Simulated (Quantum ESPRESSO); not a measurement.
# GdCu: two couplings from three orders, and a test

Can a spin model with two couplings foretell the energy of a further order of GdCu?

Method: PBE with U = 7.5 eV on Gd f (atomic projectors); plane waves with SSSP 1.3 efficiency PBE potentials, no spin-orbit coupling, in Quantum ESPRESSO 7.5.

### 1. The starting structure

The structure is cubic, space group Pm-3m (No. 221). The conventional cell has a = 3.502 Å, b = 3.502 Å, c = 3.502 Å, α = 90.00°, β = 90.00°, γ = 90.00°. Nearest to Gd lie 8 Cu at 3.03 Å. Cu has 8 Gd at 3.03 Å nearest. Farther neighbours are not listed.

As a file:

```cif
data_structure
_symmetry_space_group_name_H-M 'Pm-3m'
_symmetry_Int_Tables_number 221
_cell_length_a 3.5020
_cell_length_b 3.5020
_cell_length_c 3.5020
_cell_angle_alpha 90.000
_cell_angle_beta 90.000
_cell_angle_gamma 90.000
_cell_volume 42.95
loop_
_atom_site_label
_atom_site_type_symbol
_atom_site_symmetry_multiplicity
_atom_site_Wyckoff_symbol
_atom_site_fract_x
_atom_site_fract_y
_atom_site_fract_z
_atom_site_occupancy
Gd1 Gd 1 b 0.50000 0.50000 0.50000 1
Cu1 Cu 1 a 0.00000 0.00000 0.00000 1
```

The cell comes from the Crystallography Open Database.

### 2. The parallel order

All energies count from this run.

Contents of pw.in:

```
&CONTROL
  calculation = 'scf'
  prefix = 'pwscf'
  outdir = './tmp'
  pseudo_dir = './pseudo'
  disk_io = 'nowf'
/
&SYSTEM
  ibrav = 0
  celldm(1) = 8
  nat = 2
  ntyp = 2
  ecutwfc = 55
  ecutrho = 440
  nbnd = 25
  occupations = 'smearing'
  smearing = 'fd'
  degauss = 0.00999582
  nspin = 2
  starting_magnetization(1) = 0.3889
  starting_magnetization(2) = 0
/
&ELECTRONS
  conv_thr = 4d-09
  electron_maxstep = 150
  mixing_beta = 0.3
/
ATOMIC_SPECIES
Gd    157.2500 Gd.paw.z_18.atompaw.wentzcovitch.v1.2.upf
Cu     63.5460 Cu.paw.z_11.ld1.psl.v1.0.0-low.upf
CELL_PARAMETERS alat
   0.8272276110549    0.0000000000000    0.0000000000000
   0.0000000000000    0.8272276110549    0.0000000000000
   0.0000000000000    0.0000000000000    0.8272276110549
ATOMIC_POSITIONS crystal
Gd      0.5000000000    0.5000000000    0.5000000000
Cu      0.0000000000    0.0000000000    0.0000000000
K_POINTS automatic
8 8 8 0 0 0
HUBBARD {atomic}
U Gd-4f 7.5000
```

Command:

```console
$ OMP_NUM_THREADS=1 mpirun -n 4 pw.x -nk 4 -in pw.in > pw.out
```

The program printed:

```text
Program PWSCF v.7.5 starts
     [... lines left out ...]
     number of atoms/cell      =            2
     [... lines left out ...]
     number of electrons       =        29.00
     number of Kohn-Sham states=           25
     kinetic-energy cutoff     =      55.0000  Ry
     charge density cutoff     =     440.0000  Ry
     scf convergence threshold =      4.0E-09
     [... lines left out ...]
     48 Sym. Ops., with inversion, found
     [... lines left out ...]
     number of k points=    35  Fermi-Dirac smearing, width (Ry)=  0.0100
     [... lines left out ...]
     iteration # 12     ecut=    55.00 Ry     beta= 0.30
     [... lines left out ...]
     Magnetic moment per site  (integrated on atomic sphere of radius R)
     atom   1 (R=0.296)  charge= 15.6215  magn=  7.1755
     atom   2 (R=0.296)  charge= 10.5861  magn=  0.0168
     [... lines left out ...]
     Tr[ns(  1)] (up, down, total) =   7.00312  0.01541  7.01853
     [... lines left out ...]
     the Fermi energy is    13.0486 ev
!    total energy              =    -897.11871984 Ry
     [... lines left out ...]
     estimated scf accuracy    <          1.1E-09 Ry
     smearing contrib. (-TS)   =      -0.00760843 Ry
     [... lines left out ...]
     total magnetization       =     7.42 Bohr mag/cell
     absolute magnetization    =     7.45 Bohr mag/cell
     convergence has been achieved in  12 iterations
   JOB DONE.
```

Wall time 24 s (4 MPI ranks of Intel Xeon Platinum 8488C (Sapphire Rapids), shared host); peak memory 0.95 GiB; 96 s of CPU time.

Spin moment in the atom's sphere by atom:

| atom | spin moment in the atom's sphere (μB) |
| --- | --- |
| Gd1 | 7.18 |
| Cu2 | 0.02 |

This step gave:

```
smearing term TS       : 0.1035 eV
magnetization          : 7.425 μB
absolute magnetization : 7.445 μB
final state            : ferromagnetic
```

### 3. The orders used for the fit

The other orders were run with the same settings, on meshes that hold the same points. Free energies are divided by the number of Gd atoms; q is in fractions of the reciprocal vectors of the first run's cell.

| order | atoms | mesh | free energy (eV) | eV per Gd | largest moment (μB) |
| --- | --- | --- | --- | --- | --- |
| F + | 2 | 8×8×8 | -12205.9220 | -12205.9220 | 7.18 |
| AF q=(0,1/2,1/2) +- | 4 | 8×4×8 | -24411.8569 | -12205.9285 | 7.18 |
| AF q=(1/2,1/2,1/2) +- | 4 | 4×8×8 | -24411.8012 | -12205.9006 | 7.11 |

### 4. Counting neighbours

With E = −Σ J e_i·e_j over ordered pairs of unit vectors, turning a neighbour from parallel to opposed costs 2J a Gd atom. So an order lies 2 Σ n J over the parallel one, n being the opposed neighbours in each shell.

| shell | distance (Å) | neighbours | opposed in AF q=(0,1/2,1/2) +- | opposed in AF q=(1/2,1/2,1/2) +- | opposed in AF q=(0,0,1/2) +- |
| --- | --- | --- | --- | --- | --- |
| J1 | 3.50 | 6 | 4 | 6 | 2 |
| J2 | 4.95 | 12 | 8 | 0 | 8 |
| J3 | 6.07 | 8 | 0 | 8 | 8 |

Only J1 and J2 are kept.

### 5. Solving

```
2 × 4 × J1 + 2 × 8 × J2 = -6.5 meV    (AF q=(0,1/2,1/2) +-)
2 × 6 × J1 = +21.4 meV    (AF q=(1/2,1/2,1/2) +-)
J1 = +1.78 meV
J2 = -1.30 meV
```

### 6. The test

The couplings now give the orders that were left out:

```
2 × 2 × (+1.78) + 2 × 8 × (-1.30) = -13.7 meV    (AF q=(0,0,1/2) +-)
```

The runs themselves:

| order | atoms | mesh | free energy (eV) | eV per Gd | largest moment (μB) | over the parallel order (meV) | foretold (meV) |
| --- | --- | --- | --- | --- | --- | --- | --- |
| AF q=(0,0,1/2) +- | 4 | 8×8×4 | -24411.8346 | -12205.9173 | 7.16 | +4.7 | -13.7 |

### 7. Outcome

| Quantity | Value |
| --- | --- |
| J1 (Gd–Gd at 3.50 Å) | 1.78 meV |
| J2 (Gd–Gd at 4.95 Å) | -1.3 meV |
| largest miss on the orders left out | 18 meV |

What this shows: The model misses the order left out by 18 meV, 86 % of the largest energy difference, so it fails: these couplings alone don't describe the crystal. The largest moment changes by 1.0 % between the orders. Shells that were dropped are folded into the couplings or show in the miss. The smearing terms TS of the orders run from 84 to 104 meV a seeded atom, so the differences would change at a smaller width: an order with a larger TS is lowered more by the smearing. The 4f shell is half filled, so the spin-only picture is fair. Energies are free energies at an electronic temperature of 1580 K, which lowers moments and differences where the moments are itinerant.

[Logs and program files are shortened in this print: banners, set-up blocks, solver, clock and traceback lines can be left out without a mark of their own.]

[Logs are printed without paths, hosts, clocks, repeated set-up lines and the standing remarks that a program may print on its own settings, such as how far it seeks lower states.]

[Hosts, paths, dates, database ids (printed as entryN), source tags and the programs' standing remarks are cut or masked in the printed files.]

[Where a cell is said to come from a database of computed structures, the database is the Materials Project.]
